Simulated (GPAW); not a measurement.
Two runs for the Ti K edge of atom 1 in LiTiO2 (R3m). Run A: GPAW, LDA, excited-electron core hole (neutral cell), 16-atom cell with 5.8 Å between holes, 5×5×5 k points, dipole transitions, Gaussian full width 0.94 eV up to 4 eV, rising linearly to 3.5 eV at 25 eV. Run B differs in one choice.

Energy from the lowest empty level; intensity scaled to a mean of 1 over the first 20 eV:

```csv
E (eV),A,B
-2.0,0.00,0.00
-1.5,0.00,0.00
-1.0,0.00,0.00
-0.5,0.00,0.00
0.0,0.01,0.01
0.5,0.01,0.01
1.0,0.01,0.01
1.5,0.01,0.01
2.0,0.03,0.03
2.5,0.05,0.05
3.0,0.06,0.06
3.5,0.05,0.06
4.0,0.04,0.04
4.5,0.11,0.07
5.0,0.28,0.20
5.5,0.45,0.41
6.0,0.41,0.46
6.5,0.32,0.35
7.0,0.42,0.33
7.5,0.75,0.54
8.0,1.10,0.93
8.5,1.17,1.27
9.0,1.00,1.28
9.5,0.83,1.07
10.0,0.75,0.89
10.5,0.72,0.79
11.0,0.75,0.75
11.5,0.89,0.78
12.0,1.08,0.92
12.5,1.28,1.11
13.0,1.47,1.31
13.5,1.61,1.52
14.0,1.67,1.68
14.5,1.65,1.75
15.0,1.59,1.72
15.5,1.55,1.64
16.0,1.60,1.57
16.5,1.80,1.58
17.0,2.11,1.73
17.5,2.39,2.01
18.0,2.52,2.33
18.5,2.44,2.56
19.0,2.21,2.61
19.5,1.92,2.47
20.0,1.67,2.21
20.5,1.47,1.93
21.0,1.33,1.70
21.5,1.22,1.52
22.0,1.14,1.40
22.5,1.08,1.30
23.0,1.05,1.23
23.5,1.03,1.18
24.0,1.02,1.15
24.5,1.01,1.13
25.0,0.99,1.12
25.5,0.97,1.11
26.0,0.95,1.10
26.5,0.93,1.08
27.0,0.93,1.05
27.5,0.93,1.03
28.0,0.96,1.01
28.5,1.01,1.01
29.0,1.06,1.03
29.5,1.11,1.07
30.0,1.15,1.12
30.5,1.17,1.18
31.0,1.17,1.22
31.5,1.16,1.24
32.0,1.13,1.24
```

What was changed?
a) the plane-wave cutoff
b) the volume of the cell
c) the k mesh of the field
d) the k mesh of the spectrum

(b): run B changes the volume scale from 1 to 0.94. Against the first run the r.m.s. difference is 16 %. A shift of +0.6 eV leaves 9 %. The highest intensity below 24 eV goes from 18.1 eV (2.52) to 18.9 eV (2.62). Other settings could leave a like mark; this is the one that was changed.

Wall times of the underlying runs (GPAW, LDA, LiTiO2, cutoff 500 eV), all on 2 MPI ranks of Arm Neoverse V2, shared host:

| run | atoms | k-mesh | spectrum's k-mesh | empty bands | core hole | wall time |
| --- | --- | --- | --- | --- | --- | --- |
| SCF | 4 | 10×10×10 | – | – | – | 2.2 min |
| core-level spectrum | 16 | 4×4×4 | 5×5×5 | 115 | XCH | 8.3 min |
| core-level spectrum | 16 | 4×4×4 | 5×5×5 | 109 | XCH | 5.8 min |

[Banner, clock and machine lines of the logs are left out without a mark of their own.]

[Logs are printed without paths, hosts, clocks, repeated set-up lines and the standing remarks that a program may print on its own settings, such as how far it seeks lower states.]

[Hosts, paths, dates, database ids (printed as entryN), source tags and the programs' standing remarks are cut or masked in the printed files.]

[Lists of maxima count a maximum above −3 eV only where it reaches 4 % of the highest in the window and stands out from its surroundings by 2 % of it (1.5 % where it reaches 55 %); shoulders and weaker maxima are passed over, and of the rest the first, up to two pre-edge ones and the few strongest are named.]
